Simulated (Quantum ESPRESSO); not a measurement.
# Carriers in ZrO2 (Cubic zirconia), part 4 of 5

Aim: where do the bands of ZrO2 (Cubic zirconia) have their extrema, how heavy are electrons and holes, and what Seebeck coefficient follows?

Quantum ESPRESSO 7.5; DFT PBE, scalar-relativistic, plane waves, PseudoDojo norm-conserving pseudopotentials.

So far, gap on the ground-state mesh (eV): step 2 (a first look on a coarse mesh) 3.40; step 3 (ground state) 3.40.

The database entry behind the starting cell differs from later determinations by our own check (about 0.5 % short), so it need not match the best structure at ambient conditions.

## (7) Curvature at the band edges

Central differences along 13 directions give the curvature at each extremum. Two step lengths are used, which the caption names.

File bands.in:

```
&CONTROL
  verbosity = 'high'
  calculation = 'bands'
  prefix      = 'x'
  outdir      = './tmp'
  pseudo_dir  = './pseudo'
/
&SYSTEM
  nbnd = 21
  ibrav       = 0
  nat         = 3
  ntyp        = 2
  ecutwfc     = 84.0
  occupations = 'fixed'
/
&ELECTRONS
  diago_full_acc = .true.
  diago_thr_init = 1.0d-9
  conv_thr         = 1.0d-12
  mixing_beta      = 0.7
  electron_maxstep = 100
/
ATOMIC_SPECIES
 Zr     91.2240  Zr.upf
 O      15.9990  O.upf
CELL_PARAMETERS angstrom
     0.000000000    2.535000000    2.535000000
     2.535000000    0.000000000    2.535000000
     2.535000000    2.535000000    0.000000000
ATOMIC_POSITIONS crystal
 Zr     0.000000000   0.000000000   0.000000000
 O      0.250000000   0.250000000   0.250000000
 O      0.750000000   0.750000000   0.750000000
K_POINTS crystal
 265
   0.000000000  0.000000000  0.000000000 1
   0.000000000  0.003227662  0.003227662 1
   0.003227662  0.000000000  0.003227662 1
   0.003227662  0.003227662  0.000000000 1
   0.002282302  0.002282302  0.004564604 1
  -0.002282302  0.002282302  0.000000000 1
   0.002282302  0.004564604  0.002282302 1
  -0.002282302  0.000000000  0.002282302 1
      [... 257 more points cut here ...]
```

Command:

```sh
OMP_NUM_THREADS=1 mpirun -n 8 pw.x -nk 8 -in bands.in > bands.out
```

Log:

```text
[banner, memory and clock lines left out]
Program PWSCF v.7.5

     Atomic positions and unit cell read from directory:
     ./tmp/x.save/

     Message from routine setup:
     using ibrav=0 with symmetry is DISCOURAGED, use correct ibrav instead

     G-vector sticks info

     bravais-lattice index     =            0
     lattice parameter (alat)  =       6.7747  a.u.
     unit-cell volume          =     219.8672 (a.u.)^3
     number of atoms/cell      =            3
     number of atomic types    =            2
     number of electrons       =        24.00
     number of Kohn-Sham states=           21
     kinetic-energy cutoff     =      84.0000  Ry
     charge density cutoff     =     336.0000  Ry
     Exchange-correlation= PBE
                           (   1   4   3   4   0   0   0)

     celldm(1)=   6.774727  celldm(2)=   0.000000  celldm(3)=   0.000000
     celldm(4)=   0.000000  celldm(5)=   0.000000  celldm(6)=   0.000000

     crystal axes: (cart. coord. in units of alat)
               a(1) = (   0.000000   0.707107   0.707107 )
               a(2) = (   0.707107   0.000000   0.707107 )
               a(3) = (   0.707107   0.707107   0.000000 )

     reciprocal axes: (cart. coord. in units 2 pi/alat)
               b(1) = ( -0.707107  0.707107  0.707107 )
               b(2) = (  0.707107 -0.707107  0.707107 )
               b(3) = (  0.707107  0.707107 -0.707107 )

     PseudoPot. # 1 for Zr read from file:
     ./pseudo/Zr.upf
     Pseudo is Norm-conserving + core correction, Zval = 12.0
     Using radial grid of 1622 points,  6 beta functions with:
                l(1) =   0
                l(2) =   0
                l(3) =   1
                l(4) =   1
                l(5) =   2
                l(6) =   2

     PseudoPot. # 2 for O  read from file:
     ./pseudo/O.upf
     Pseudo is Norm-conserving + core correction, Zval =  6.0
     Using radial grid of  936 points,  5 beta functions with:
                l(1) =   0
                l(2) =   0
                l(3) =   1
                l(4) =   1
                l(5) =   2

     atomic species   valence    mass     pseudopotential
     Zr               12.00    91.22400     Zr( 1.00)
     O                 6.00    15.99900     O ( 1.00)

     48 Sym. Ops., with inversion, found

   Cartesian axes

     site n.     atom                  positions (alat units)
         1        Zr     tau(   1) = (   0.0000000   0.0000000   0.0000000  )
         2        O      tau(   2) = (   0.3535534   0.3535534   0.3535534  )
         3        O      tau(   3) = (   1.0606602   1.0606602   1.0606602  )

   Crystallographic axes

     site n.     atom                  positions (cryst. coord.)
         1        Zr     tau(   1) = (  0.0000000  0.0000000  0.0000000  )
         2        O      tau(   2) = (  0.2500000  0.2500000  0.2500000  )
         3        O      tau(   3) = (  0.7500000  0.7500000  0.7500000  )

     number of k points=   265
                       cart. coord. in units 2pi/alat
        k(    1) = (   0.0000000   0.0000000   0.0000000), wk =   0.0075472
        k(    2) = (   0.0045646  -0.0000000   0.0000000), wk =   0.0075472
        k(    3) = (  -0.0000000   0.0045646   0.0000000), wk =   0.0075472
        k(    4) = (  -0.0000000  -0.0000000   0.0045646), wk =   0.0075472
        k(    5) = (   0.0032277   0.0032277  -0.0000000), wk =   0.0075472
        k(    6) = (   0.0032277  -0.0032277  -0.0000000), wk =   0.0075472
        [...]

                       cryst. coord.
        k(    1) = (   0.0000000   0.0000000   0.0000000), wk =   0.0075472
        k(    2) = (  -0.0000000   0.0032277   0.0032277), wk =   0.0075472
        k(    3) = (   0.0032277  -0.0000000   0.0032277), wk =   0.0075472
        k(    4) = (   0.0032277   0.0032277  -0.0000000), wk =   0.0075472
        k(    5) = (   0.0022823   0.0022823   0.0045646), wk =   0.0075472
        k(    6) = (  -0.0022823   0.0022823  -0.0000000), wk =   0.0075472
        [...]

     Dense  grid:    22995 G-vectors     FFT dimensions: (  40,  40,  40)

     Dynamical RAM for                 wfc:       0.92 MB

     Dynamical RAM for     wfc (w. buffer):       0.92 MB

     Dynamical RAM for           str. fact:       0.70 MB

     Dynamical RAM for           local pot:       0.00 MB

     Dynamical RAM for          nlocal pot:       1.92 MB

     Dynamical RAM for                qrad:       2.94 MB

     Dynamical RAM for          rho,v,vnew:       2.52 MB

     Dynamical RAM for           G-vectors:       1.49 MB

     Dynamical RAM for          h,s,v(r/c):       0.08 MB

     Dynamical RAM for          <psi|beta>:       0.01 MB

     Dynamical RAM for                 psi:       1.83 MB

     Dynamical RAM for                hpsi:       1.83 MB

     Dynamical RAM for      wfcinit/wfcrot:       1.84 MB

     The potential is recalculated from file :
     ./tmp/x.save/charge-density

     Starting wfcs are   18 randomized atomic wfcs +    3 random wfcs

     Band Structure Calculation
     Davidson diagonalization with overlap

     Computing kpt #:     1  of    34 on this pool

     Computing kpt #:     2  of    34 on this pool

     Computing kpt #:     3  of    34 on this pool

     Computing kpt #:     4  of    34 on this pool

     Computing kpt #:     5  of    34 on this pool

     Computing kpt #:     6  of    34 on this pool

     Computing kpt #:     7  of    34 on this pool

     Computing kpt #:     8  of    34 on this pool

     Computing kpt #:     9  of    34 on this pool

     Computing kpt #:    10  of    34 on this pool

     Computing kpt #:    11  of    34 on this pool

     Computing kpt #:    12  of    34 on this pool

     Computing kpt #:    13  of    34 on this pool

     Computing kpt #:    14  of    34 on this pool

     Computing kpt #:    15  of    34 on this pool

     Computing kpt #:    16  of    34 on this pool

[...]
Computing kpt #:    27  of    34 on this pool

     Computing kpt #:    28  of    34 on this pool

     Computing kpt #:    29  of    34 on this pool

     Computing kpt #:    30  of    34 on this pool

     Computing kpt #:    31  of    34 on this pool

     Computing kpt #:    32  of    34 on this pool

     Computing kpt #:    33  of    34 on this pool

     Computing kpt #:    34  of    34 on this pool

     ethr =  1.00E-09,  avg # of iterations = 26.7

     End of band structure calculation

          k = 0.0000 0.0000 0.0000 (  2837 PWs)   bands (ev):

   -35.6190 -13.4421 -13.4421 -13.4421  -5.7745  -3.1605   7.1272   7.1272
     7.1272  11.8794  11.8794  11.8794  15.8136  15.8136  19.1154  21.9111
    21.9111  21.9111  26.9473  26.9473  26.9473

          k = 0.0046-0.0000 0.0000 (  2837 PWs)   bands (ev):

   -35.6190 -13.4422 -13.4422 -13.4422  -5.7743  -3.1607   7.1273   7.1273
     7.1276  11.8784  11.8794  11.8794  15.8137  15.8141  19.1160  21.9107
    21.9107  21.9109  26.9470  26.9477  26.9477

          k =-0.0000 0.0046 0.0000 (  2837 PWs)   bands (ev):

   -35.6190 -13.4422 -13.4422 -13.4422  -5.7743  -3.1607   7.1273   7.1273
     7.1276  11.8784  11.8794  11.8794  15.8137  15.8141  19.1160  21.9107
    21.9107  21.9109  26.9470  26.9477  26.9477

          k =-0.0000-0.0000 0.0046 (  2837 PWs)   bands (ev):

   -35.6190 -13.4422 -13.4422 -13.4422  -5.7743  -3.1607   7.1273   7.1273
     7.1276  11.8784  11.8794  11.8794  15.8137  15.8141  19.1160  21.9107
    21.9107  21.9109  26.9470  26.9477  26.9477

     [... levels at further points cut ...]
          k = 0.0264-0.2390 0.1863 (  2846 PWs)   bands (ev):

   -35.5940 -13.7799 -13.5364 -13.4718  -5.0223  -3.6526   7.5306   7.7575
     8.6782  10.1925  10.8676  11.9261  16.2767  16.7578  19.6447  20.5334
    21.3862  21.8076  26.4032  28.0225  28.9564

     XML data file, pseudopotentials, collected wavefunctions
```

Run time: 9.4 s. Hardware: 8 MPI ranks of Intel Xeon 6975P-C (Granite Rapids), shared host; peak memory 0.08 GiB; 73 s of CPU time.

Numbers from this step:

| Quantity | Value |
| --- | --- |
| gap | 3.399 eV |
| least direct gap at the extrema | 3.845 eV |

Principal masses from central differences at 0.008 and 0.03 1/Å; none where several bands meet, where no mass tensor could be fitted or where the gap at the point is too small for a parabola; 0.04 and 0.08 1/Å away from Γ, extrapolated to zero step, since the plane-wave count jumps with k. Band extrema:

```
      band     point  k1      k2       k3  valleys in the zone  degeneracy  E - E_VBM (eV)  direct gap there (eV)  m1 (m_e)  m2 (m_e)  m3 (m_e)  DOS mass of one valley (m_e)  conductivity mass (m_e)  non-parabolicity (1/eV)
conduction         Γ   0       0        0                    1           2           3.399                  3.934         -         -         -                             -                        -                        -
conduction         X   0     0.5      0.5                    3           1           3.845                  3.845      1.13      1.13      1.64                          1.28                     1.26                        -
conduction  Γ-K 0.65   0   0.245   -0.245                   12           1           3.856                  4.447      1.03      2.27       2.4                          1.77                     1.64                        -
   valence         X   0     0.5      0.5                    3           1               0                  3.845     0.278      3.14      3.14                           1.4                    0.709                        -
   valence  Γ-K 0.40   0  0.1504  -0.1504                   12           1         -0.4633                  4.311     0.374       4.2      4.66                          1.94                     0.96                        -
```

Cartesian directions of the cell. Directional masses, by row:

```
      band     point  branch from the edge  offset from the edge (eV)  m along 100 (m_e)  m along 010 (m_e)  m along 001 (m_e)  m along 110 (m_e)  m along 101 (m_e)  m along 011 (m_e)  m along 111 (m_e)
conduction         Γ                     1                          0               2.04               2.04               2.04               1.14               1.14               1.14               0.79
conduction         Γ                     2                          0              0.489              0.489              0.489              0.603              0.603              0.603               0.79
conduction         X                     1                          0               1.64               1.13               1.13               1.34               1.34               1.13               1.26
conduction  Γ-K 0.65                     1                          0                2.4               1.41               1.41               1.78               1.78               1.03               1.27
   valence         X                     1                          0              0.278               3.14               3.14              0.511              0.511               3.14              0.709
   valence  Γ-K 0.40                     1                          0              0.374               4.42               4.42               0.69               0.69               4.66              0.967
```

Band alignment, in eV, zero at the valence-band maximum:

```
                     energy (eV)
       conduction Γ         3.40
       conduction Γ         3.40
       conduction X         3.85
conduction Γ-K 0.65         3.86
          valence X         0.00
   valence Γ-K 0.40        -0.46
```

The refined gap is 3.399 eV, within a few meV of the value on the ground-state mesh.

(Part 4 of 5 ends here.)

[Launcher and loader lines and one remark on files are left out of these logs.]

[Logs are printed without paths, hosts, clocks, repeated set-up lines and the standing remarks that a program may print on its own settings, such as how far it seeks lower states.]

[Hosts, paths, dates, database ids (printed as entryN), source tags and the programs' standing remarks are cut or masked in the printed files.]
